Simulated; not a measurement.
# SrTiO3 (Tausonite): bands and screening cutoff converge together

Aim: vary empty bands and screening cutoff apart and together in G0W0 on SrTiO3 (Tausonite).

Method: G0W0 on PBE, plane waves, PAW; PAW set soft_1.

### Step 1. The starting structure

Symmetry: Pm-3m, No. 221, cubic system. Conventional cell: a = 3.905 Å, b = 3.905 Å, c = 3.905 Å, α = 90.00°, β = 90.00°, γ = 90.00°. Nearest to Sr lie 12 O at 2.76 Å. Nearest to Ti lie 6 O at 1.95 Å. Nearest to O lie 2 Ti at 1.95 Å and 4 Sr at 2.76 Å. Farther neighbours and most contacts between anions are not listed.

The cell and positions come from the Crystallography Open Database and are kept as given unless a step says otherwise.

### Step 2. 47 empty bands, screening to 50 eV

Now the one-shot GW correction: screening in the RPA, then the self-energy of the levels asked for. This step takes PAW set soft_1 files.

Input file input.yaml:

```yaml
crystal:
  lattice:
    - [3.90528, 0.0, 0.0]
    - [0.0, 3.90528, 0.0]
    - [0.0, 0.0, 3.90528]
  atoms:
    - { symbol: Sr, position: [0.5, 0.5, 0.5] }
    - { symbol: Ti, position: [0.0, 0.0, 0.0] }
    - { symbol: O, position: [0.5, 0.0, 0.0] }
    - { symbol: O, position: [0.0, 0.5, 0.0] }
    - { symbol: O, position: [0.0, 0.0, 0.5] }
kpoints:
  mp_grid: { grid: [4, 4, 4] }
hamiltonian:
  xc: pbe
  pseudopotentials: { kind: paw, paw: { folder: soft_1 } }
scf:
  occupations: { method: fixed }
gw:
  n_empty_bands: 47
  ecut_chi: 50
  qp_bands: [v2, c2]
  qp_kpoints: band_edges
  screening: { model: contour_deformation }
```

Started as:

```sh
$ dft run input.yaml --threads 2 --pin off --max-ram 73728MiB --backend cuda --events-out ev --progress --plain --runs-dir out --devices 1 --max-vram 13GiB
```

Numbers of over 12 decimals in the logs are rounded to 6 here.

What it wrote:

```text
GPUs: using 1 of 1 available (devices: 1).
Engine: dft, x86_64-unknown-linux-gnu
Pseudopotentials: kind: paw
Pseudopotential: Sr, paw, valence charge 10, recommended cutoff 420 eV (normal), soft_1/Sr.paw
Pseudopotential: Ti, paw, valence charge 12, recommended cutoff 420 eV (normal), soft_1/Ti.paw
Pseudopotential: O, paw, valence charge 6, recommended cutoff 420 eV (normal), soft_1/O.paw
Functional definition: PBE
  parameter kappa = 0.804
  parameter beta = 0.066725
  exchange = pbe_x(kappa = kappa, mu = beta*pi^2/3)
  correlation = pbe_c(beta = beta)
device memory: the entry about to start is reckoned to put 0.6 GiB on a device that reports 38.3 GiB free (of which the cap on the GPU budget leaves the run 13.0 GiB)
GPU FFT provider: cuFFT
GPU libraries: cuBLAS 13.8.2, cuFFT 12.4.0, cuSOLVER 12.3.4
Crystal: 5 atoms, lattice volume = 59.560 Å³
Basis set: ecut = 420 eV, 1189 PW (Γ)
Bands: 25, of which v1, the nominal top of the filled ones, is band 20 counted from 1 (19 counted from 0)
Symmetry: 48 space group operations
Space group: Pm-3m (ITA 221), of the structure as read, at distance tolerance 3.9e-5 Å
k-points: 10 of 64
Non-local potential: Sr, projectors of the file, l = 0: 3, l = 1: 2, l = 2: 2
Non-local potential: Ti, projectors of the file, l = 0: 3, l = 1: 2, l = 2: 3, l = 3: 1
Non-local potential: O, projectors of the file, l = 0: 2, l = 1: 2, l = 2: 1
PAW form: soft (Blöchl's): semilocal exchange-correlation on the pseudo side does not see the compensation charge
PAW one-centre angular grid: Sr, 110 points (default); XC on 64 Gauss nodes
PAW one-centre angular grid: Ti, 590 points (default); XC on 64 Gauss nodes
PAW one-centre angular grid: O, 110 points (default); XC on 64 Gauss nodes
Initial density: superposition of atomic densities (chi_scale 0.1, normalization cell, long waves kept (reshape's long-wave potential 0.00 eV rms))
Initial wavefunctions: pseudopotential atomic-orbital guess
GPU buffer pool allocated for 19683 grid points (all kernels)
GPU transforms: local potential and band sums: pruned to the plane-wave sphere, on 25×27×27
Functional: x = pbe(κ = 0.804, μ = 0.219515), c = pbe(β = 0.066725)
SCF iter   1: F=—  HF=-7754.623308 eV  |F-HF|=—  |Δ(HF+E_count)|=         —  Δρ=4.99e-2  dr2=1.45e0  ethr=3.10e-3  ⟨swp⟩=4.2  Hψ=1029  notcnv=0  defer=22
preconditioner: auto → Resta (q_TF=auto, 2.553 Å⁻¹)  ε∞=5.2  [insulator: Δε(μ)=2.219 eV  Ē_g=12.922 eV  n_scr=18 (ndim 8)  ℏωp=26.4 eV  f_vac=0.000  ε∞_Penn≈5.2]
SCF iter   2: F=—  HF=-7754.485718 eV  |F-HF|=—  |Δ(HF+E_count)|=   1.38e-1  Δρ=2.74e-2  dr2=3.85e-1  ethr=3.10e-3  ⟨swp⟩=2.0  Hψ=369  notcnv=0  defer=15
SCF iter   3: F=—  HF=-7754.490329 eV  |F-HF|=—  |Δ(HF+E_count)|=   4.61e-3  Δρ=1.62e-2  dr2=1.58e-1  ethr=9.63e-4  ⟨swp⟩=2.1  Hψ=462  notcnv=0  defer=20
SCF iter   4: F=—  HF=-7754.475410 eV  |F-HF|=—  |Δ(HF+E_count)|=   1.49e-2  Δρ=5.42e-3  dr2=1.21e-2  ethr=3.96e-4  ⟨swp⟩=2.3  Hψ=382  notcnv=0  defer=20
SCF iter   5: F=—  HF=-7754.479453 eV  |F-HF|=—  |Δ(HF+E_count)|=   4.04e-3  Δρ=1.42e-3  dr2=8.53e-4  ethr=3.02e-5  ⟨swp⟩=2.6  Hψ=471  notcnv=0  defer=24
SCF iter   6: F=—  HF=-7754.480148 eV  |F-HF|=—  |Δ(HF+E_count)|=   6.95e-4  Δρ=2.71e-4  dr2=3.94e-5  ethr=2.13e-6  ⟨swp⟩=2.5  Hψ=434  notcnv=0  defer=25
SCF iter   7: F=—  HF=-7754.480216 eV  |F-HF|=—  |Δ(HF+E_count)|=   6.84e-5  Δρ=8.87e-5  dr2=5.66e-6  ethr=9.86e-8  ⟨swp⟩=2.0  Hψ=387  notcnv=0  defer=15
SCF iter   8: F=—  HF=-7754.480217 eV  |F-HF|=—  |Δ(HF+E_count)|=   1.35e-6  Δρ=1.93e-5  dr2=2.26e-7  ethr=1.41e-8  ⟨swp⟩=2.5  Hψ=389  notcnv=0  defer=15
SCF iter   9: F=-7754.480217 eV  HF=-7754.480217 eV  |F-HF|=2.20e-9  |Δ(HF+E_count)|=   4.55e-8  Δρ=2.30e-6  dr2=3.09e-9  ethr=2.50e-10  ⟨swp⟩=9.4  Hψ=984  notcnv=0
SCF 1 converged in 9 iterations: F = -7754.480217 eV  dr2 = 3.09e-9
[...]
E_band       = -206.063134
  E_kinetic    = 1022.195433
  E_local      = -2455.870121  (includes V_loc(G=0)·N_el)
  E_nonlocal   = 447.031024
  E_hartree    = 851.731704
  E_xc         = -510.500355
  E_vxc        = -580.830245  (∫ρ·V_xc dr)
  E_paw        = -4217.975206  (= ΣΔE_a)
  E_vpaw       = -342.054259  (= ΣTr[D̂ρ^β])
  E_aug_tail   = 0.002245  (compensation charges beyond the density's cutoff)
  E_ewald      = -2891.094941
  E_smearing   = -0.000000  (= −TS)
  E_closure    = -0.000000  (closes the sum)
  Σ components = -7754.480217   (vs F -7754.480217, Δ=0.00e0)
--- Band table (eV; the first three rows and the last of 10) ---
  k-point 0: bands = [... 16 lower, 8.7976, 9.6269, 9.6269, 9.6269, 11.8380, 11.8380, 11.8380, 14.2923, ... 1 higher]
  k-point 1: bands = [... 16 lower, 8.3073, 8.3641, 9.3844, 9.3844, 11.9183, 12.8943, 12.8943, 14.3013, ... 1 higher]
  k-point 2: bands = [... 16 lower, 7.6173, 7.9967, 9.2503, 9.2503, 12.0026, 13.7559, 13.7559, 14.3067, ... 1 higher]
  k-point 9: bands = [... 16 lower, 6.2415, 9.9656, 9.9656, 9.9656, 14.4354, 14.4354, 14.4354, 16.9445, ... 1 higher]
--- G₀W₀: contour deformation, 6 samples at zero and on the imaginary axis and 2 off it, 64 q-points, 47 empty bands' worth ---
  eigenvalues of the whole cell's RPA ε∞ on this k-mesh (on a slab, of 1 + 4πα/V) = 6.6486, 6.6486, 6.6486; static W/v taken at q = 0 is 0.150407
  bands read: the sum over 67 bands ends inside a degenerate multiplet in 4 slots, whose members it reads at an even weight; the widest, k=9: bands 66 to 68 (counted from 1) at 2/3 each
  gw.qp_kpoints: band_edges: 6 of 10 stored k-points solved, in 1 pass; an edge of the gap read off the rows below is read off those points alone
    valence top: of the k-points left out ik 7 came nearest to being solved in a further pass, in band 20 (counted from 1, as in the quasiparticle table): it holds the edge there only if its correction is more favourable than any solved in that band by at least 0.483 eV; those differ by 0.051 eV
    conduction bottom: of the k-points left out ik 3 came nearest to being solved in a further pass, in band 21 (counted from 1, as in the quasiparticle table): it holds the edge there only if its correction is more favourable than any solved in that band by at least 1.014 eV; those differ by 0.105 eV
  `?` marks the rows in doubt; gw_qp.tsv's column doubts and the gw_qp event give each row's grounds
    ik  band        ε_KS         Σx   Σc(E_QP)       V_xc       Z   E_QP_lin       E_QP  E_QP is
     0    19      9.6269   -26.3914     4.9441   -21.5155  0.7364     9.6950     9.6951  root
     0    20      9.6269   -26.3914     4.9441   -21.5155  0.7364     9.6950     9.6951  root
     0    21     11.8380   -12.6250    -5.9116   -20.3031  0.7452    13.6906    13.6046  root
     0    22     11.8380   -12.6250    -5.9116   -20.3031  0.7452    13.6906    13.6046  root
     1    19      9.3844   -26.1349     4.9230   -21.2600  0.7339     9.4325     9.4326  root
     1    20      9.3844   -26.1349     4.9230   -21.2600  0.7339     9.4325     9.4326  root
     1    21     11.9183   -12.7745    -6.0200   -20.5858  0.7422    13.8023    13.7095  root
     1    22     12.8943   -14.2172    -5.8792   -21.8816  0.7240    14.7841    14.6795  root ?
     2    19      9.2503   -26.1212     5.0130   -21.1271  0.7324     9.2693     9.2693  root
     2    20      9.2503   -26.1212     5.0130   -21.1271  0.7324     9.2693     9.2693  root
     2    21     12.0026   -12.9439    -6.1369   -20.9010  0.7389    13.9207    13.8227  root
     2    22     13.7559   -14.8731    -6.4994   -23.2091  0.7005    15.7387    15.5925  root ?
     5    19      8.4088   -24.8810     5.2600   -19.4431  0.7111     8.2300     8.2309  root
     5    20      9.8782   -25.8884     5.0814   -20.8245  0.7288     9.8958     9.8958  root
     5    21     13.7643   -14.7836    -6.6172   -23.2515  0.6998    15.7650    15.6149  root ?
     5    22     13.7643   -14.7836    -6.6172   -23.2515  0.6998    15.7650    15.6149  root ?
     8    19      9.3003   -25.2169     5.0821   -20.0705  0.7234     9.2359     9.2360  root
     8    20      9.9213   -25.9825     5.0889   -20.9180  0.7291     9.9457     9.9457  root
     8    21     14.0457   -14.5478    -6.9389   -23.3448  0.6935    16.0606    15.9039  root ?
     8    22     14.0457   -14.5478    -6.9389   -23.3448  0.6935    16.0606    15.9039  root ?
     9    19      9.9656   -26.0821     5.0980   -21.0149  0.7295     9.9963     9.9964  root
     9    20      9.9656   -26.0821     5.0980   -21.0149  0.7295     9.9963     9.9964  root
     9    21     14.4354   -14.5039    -7.4192   -23.7947  0.6792    16.4785    16.3071  root ?
     9    22     14.4354   -14.5039    -7.4192   -23.7947  0.6792    16.4785    16.3071  root ?
[key lines of the parts left out:]
SCF converged after 9 iterations
Free energy (F): -7754.480217 eV
Fermi energy:    9.965625 eV
```

Wall time 3.6 s (1 × NVIDIA H100 80GB HBM3 (shared by 6 runs) with 2 threads of AMD EPYC 7R13 (Zen 3), shared host); peak memory 1 GiB.

In the SCF lines HF is the Harris–Foulkes energy and dr2 the Hartree energy of the density residual, in eV; the loop may stop once dr2 is under the threshold and the program's other checks hold. Hψ counts applications of the Hamiltonian.

This step gave:

```
bands summed                                 : 67
RPA ε∞ on this mesh (eigenvalues)            : 6.649, 6.649, 6.649
plane waves in the screening matrix          : 57
q-points in the mesh                         : 64
G0W0 gap on the mesh                         : 3.608 eV
k of the valence top                         : -0.5, -0.5, -0.5
k of the conduction bottom                   : 0, 0, 0
starting gap on the mesh                     : 1.872 eV
Z at the valence top                         : 0.7295
Z at the conduction bottom                   : 0.7452
least direct G0W0 gap on the computed points : 3.909 eV
```

The gap on the mesh goes from 1.87 eV to 3.61 eV, a correction of +1.74 eV. Between the two edge states, bare exchange in place of the xc potential would open the gap by 12.75 eV, and correlation takes back 11.01 eV.

### Step 3. 248 empty bands, screening to 50 eV

input.yaml, as its differences from that of step 2:

```diff
@@ -19,3 +19,3 @@
 gw:
-  n_empty_bands: 47
+  n_empty_bands: 248
   ecut_chi: 50
```

What it wrote:

```text
GPUs: using 1 of 1 available (devices: 1).
[...]
GPU FFT provider: cuFFT
GPU libraries: cuBLAS 13.8.2, cuFFT 12.4.0, cuSOLVER 12.3.4
Crystal: 5 atoms, lattice volume = 59.560 Å³
Basis set: ecut = 420 eV, 1189 PW (Γ)
Bands: 25, of which v1, the nominal top of the filled ones, is band 20 counted from 1 (19 counted from 0)
Symmetry: 48 space group operations
[...]
k-points: 10 of 64
[...]
8    22     14.0457   -14.5478    -7.2318   -23.3448  0.6949    15.7097    15.6110  root
     9    19      9.9656   -26.0821     4.8500   -21.0149  0.7300     9.7475     9.7484  root
     9    20      9.9656   -26.0821     4.8500   -21.0149  0.7300     9.7475     9.7484  root
     9    21     14.4354   -14.5039    -7.7042   -23.7947  0.6811    16.1325    16.0221  root ?
     9    22     14.4354   -14.5039    -7.7042   -23.7947  0.6811    16.1325    16.0221  root ?
[key lines of the parts left out:]
SCF converged after 9 iterations
Free energy (F): -7754.480217 eV
Fermi energy:    9.965625 eV
```

Wall time 13 s (1 × NVIDIA H100 80GB HBM3 (shared by 6 runs) with 2 threads); peak memory 1.1 GiB; 15 s of CPU time.

This step gave:

```yaml
bands_summed: 268
rpa_eps_infinity_on_this_mesh_eigenvalues: 6.662, 6.662, 6.662
plane_waves_in_the_screening_matrix: 57
g0w0_gap_on_the_mesh: 3.520 eV
k_of_the_valence_top: -0.5, -0.5, -0.5
k_of_the_conduction_bottom: 0, 0, 0
starting_gap_on_the_mesh: 1.872 eV
least_direct_g0w0_gap_on_the_computed_points: 3.833 eV
```

Against the run with 4×4×4 mesh, 47 empty bands, screening to 50 eV, PAW set soft_1 files, the gap moves by −0.09 eV.

### Step 4. 135 empty bands, screening to 100 eV

Bands and screening cutoff are moved together, since each hides the error of the other.

input.yaml, as its differences from that of step 3:

```diff
@@ -19,4 +19,4 @@
 gw:
-  n_empty_bands: 248
-  ecut_chi: 50
+  n_empty_bands: 135
+  ecut_chi: 100
   qp_bands: [v2, c2]
```

What it wrote:

```text
GPUs: using 1 of 1 available (devices: 1).
[...]
GPU FFT provider: cuFFT
GPU libraries: cuBLAS 13.8.2, cuFFT 12.4.0, cuSOLVER 12.3.4
Crystal: 5 atoms, lattice volume = 59.560 Å³
Basis set: ecut = 420 eV, 1189 PW (Γ)
Bands: 25, of which v1, the nominal top of the filled ones, is band 20 counted from 1 (19 counted from 0)
Symmetry: 48 space group operations
[...]
k-points: 10 of 64
[...]
1    22     12.8943   -14.2172    -6.3103   -21.8816  0.7168    14.2990    14.2484  root
[...]
9    19      9.9656   -26.0821     4.8679   -21.0149  0.7205     9.7655     9.7663  root
     9    20      9.9656   -26.0821     4.8679   -21.0149  0.7205     9.7655     9.7663  root
     9    21     14.4354   -14.5039    -7.8615   -23.7947  0.6709    15.9518    15.8647  root
     9    22     14.4354   -14.5039    -7.8615   -23.7947  0.6709    15.9518    15.8647  root
[key lines of the parts left out:]
SCF converged after 9 iterations
Free energy (F): -7754.480217 eV
Fermi energy:    9.965625 eV
```

Wall time 5.8 s (1 × NVIDIA H100 80GB HBM3 (shared by 6 runs) with 2 threads); peak memory 1.1 GiB.

The G0W0 gap on the mesh is 3.397 eV.

### Step 5. 702 empty bands, screening to 100 eV

input.yaml, as its differences from that of step 4:

```diff
@@ -19,3 +19,3 @@
 gw:
-  n_empty_bands: 135
+  n_empty_bands: 702
   ecut_chi: 100
```

What it wrote:

```text
GPUs: using 1 of 1 available (devices: 1).
[...]
GPU FFT provider: cuFFT
GPU libraries: cuBLAS 13.8.2, cuFFT 12.4.0, cuSOLVER 12.3.4
Crystal: 5 atoms, lattice volume = 59.560 Å³
Basis set: ecut = 420 eV, 1189 PW (Γ)
Bands: 25, of which v1, the nominal top of the filled ones, is band 20 counted from 1 (19 counted from 0)
Symmetry: 48 space group operations
[...]
k-points: 10 of 64
[...]
1    22     12.8943   -14.2172    -6.5266   -21.8816  0.7166    14.0656    14.0321  root
[...]
9    19      9.9656   -26.0821     4.6972   -21.0149  0.7204     9.5927     9.5956  root
     9    20      9.9656   -26.0821     4.6972   -21.0149  0.7204     9.5927     9.5956  root
     9    21     14.4354   -14.5039    -8.0722   -23.7947  0.6711    15.7140    15.6541  root
     9    22     14.4354   -14.5039    -8.0722   -23.7947  0.6711    15.7140    15.6541  root
[key lines of the parts left out:]
SCF converged after 9 iterations
Free energy (F): -7754.480217 eV
Fermi energy:    9.965625 eV
```

It took 11 s on 1 × NVIDIA H100 80GB HBM3 (shared by 6 runs) with 2 threads; peak memory 1.5 GiB; 15 s of CPU time.

The G0W0 gap on the mesh is 3.350 eV.

### Step 6. 47 empty bands, screening to 150 eV

input.yaml, as its differences from that of step 5:

```diff
@@ -19,4 +19,4 @@
 gw:
-  n_empty_bands: 702
-  ecut_chi: 100
+  n_empty_bands: 47
+  ecut_chi: 150
   qp_bands: [v2, c2]
```

What it wrote:

```text
GPUs: using 1 of 1 available (devices: 1).
[...]
GPU FFT provider: cuFFT
GPU libraries: cuBLAS 13.8.2, cuFFT 12.4.0, cuSOLVER 12.3.4
Crystal: 5 atoms, lattice volume = 59.560 Å³
Basis set: ecut = 420 eV, 1189 PW (Γ)
Bands: 25, of which v1, the nominal top of the filled ones, is band 20 counted from 1 (19 counted from 0)
Symmetry: 48 space group operations
[...]
k-points: 10 of 64
[...]
8    22     14.0457   -14.5478    -7.0128   -23.3448  0.6801    15.9763    15.8300  root ?
     9    19      9.9656   -26.0821     5.2419   -21.0149  0.7164    10.1397    10.1403  root
     9    20      9.9656   -26.0821     5.2419   -21.0149  0.7164    10.1397    10.1403  root
     9    21     14.4354   -14.5039    -7.5130   -23.7947  0.6650    16.3690    16.2133  root ?
     9    22     14.4354   -14.5039    -7.5130   -23.7947  0.6650    16.3690    16.2133  root ?
[key lines of the parts left out:]
SCF converged after 9 iterations
Free energy (F): -7754.480217 eV
Fermi energy:    9.965625 eV
```

It took 5.6 s on 1 × NVIDIA H100 80GB HBM3 (shared by 6 runs) with 2 threads; peak memory 1.1 GiB; 5.8 s of CPU time.

The G0W0 gap on the mesh is 3.454 eV.

### Step 7. 248 empty bands, screening to 150 eV

input.yaml, as its differences from that of step 6:

```diff
@@ -19,3 +19,3 @@
 gw:
-  n_empty_bands: 47
+  n_empty_bands: 248
   ecut_chi: 150
```

What it wrote:

```text
GPUs: using 1 of 1 available (devices: 1).
[...]
GPU FFT provider: cuFFT
GPU libraries: cuBLAS 13.8.2, cuFFT 12.4.0, cuSOLVER 12.3.4
Crystal: 5 atoms, lattice volume = 59.560 Å³
Basis set: ecut = 420 eV, 1189 PW (Γ)
Bands: 25, of which v1, the nominal top of the filled ones, is band 20 counted from 1 (19 counted from 0)
Symmetry: 48 space group operations
[...]
k-points: 10 of 64
[...]
1    22     12.8943   -14.2172    -6.5125   -21.8816  0.7136    14.0811    14.0462  root
[...]
9    19      9.9656   -26.0821     4.6762   -21.0149  0.7164     9.5714     9.5747  root
     9    20      9.9656   -26.0821     4.6762   -21.0149  0.7164     9.5714     9.5747  root
     9    21     14.4354   -14.5039    -8.0759   -23.7947  0.6670    15.7122    15.6504  root
     9    22     14.4354   -14.5039    -8.0759   -23.7947  0.6670    15.7122    15.6504  root
[key lines of the parts left out:]
SCF converged after 9 iterations
Free energy (F): -7754.480217 eV
Fermi energy:    9.965625 eV
```

Wall time 6.1 s (1 × NVIDIA H100 80GB HBM3 (shared by 6 runs) with 2 threads); peak memory 1.2 GiB; 8.6 s of CPU time.

The G0W0 gap on the mesh is 3.404 eV.

(Part 1 of 2 ends here.)

[Paths, hosts, dates, memory and timing lines, banners, echoed tables and standing remarks are left out of the program output.]

[Logs are printed without paths, hosts, clocks, repeated set-up lines and the standing remarks that a program may print on its own settings, such as how far it seeks lower states.]

[Runs of the session that timed out or met a known fault of the program may be left out.]

[Cells called generated may have been cut or substituted from an entry of the Crystallography Open Database or the Materials Project.]

[Hosts, paths, dates, database ids (printed as entryN), source tags and the programs' standing remarks are cut or masked in the printed files.]
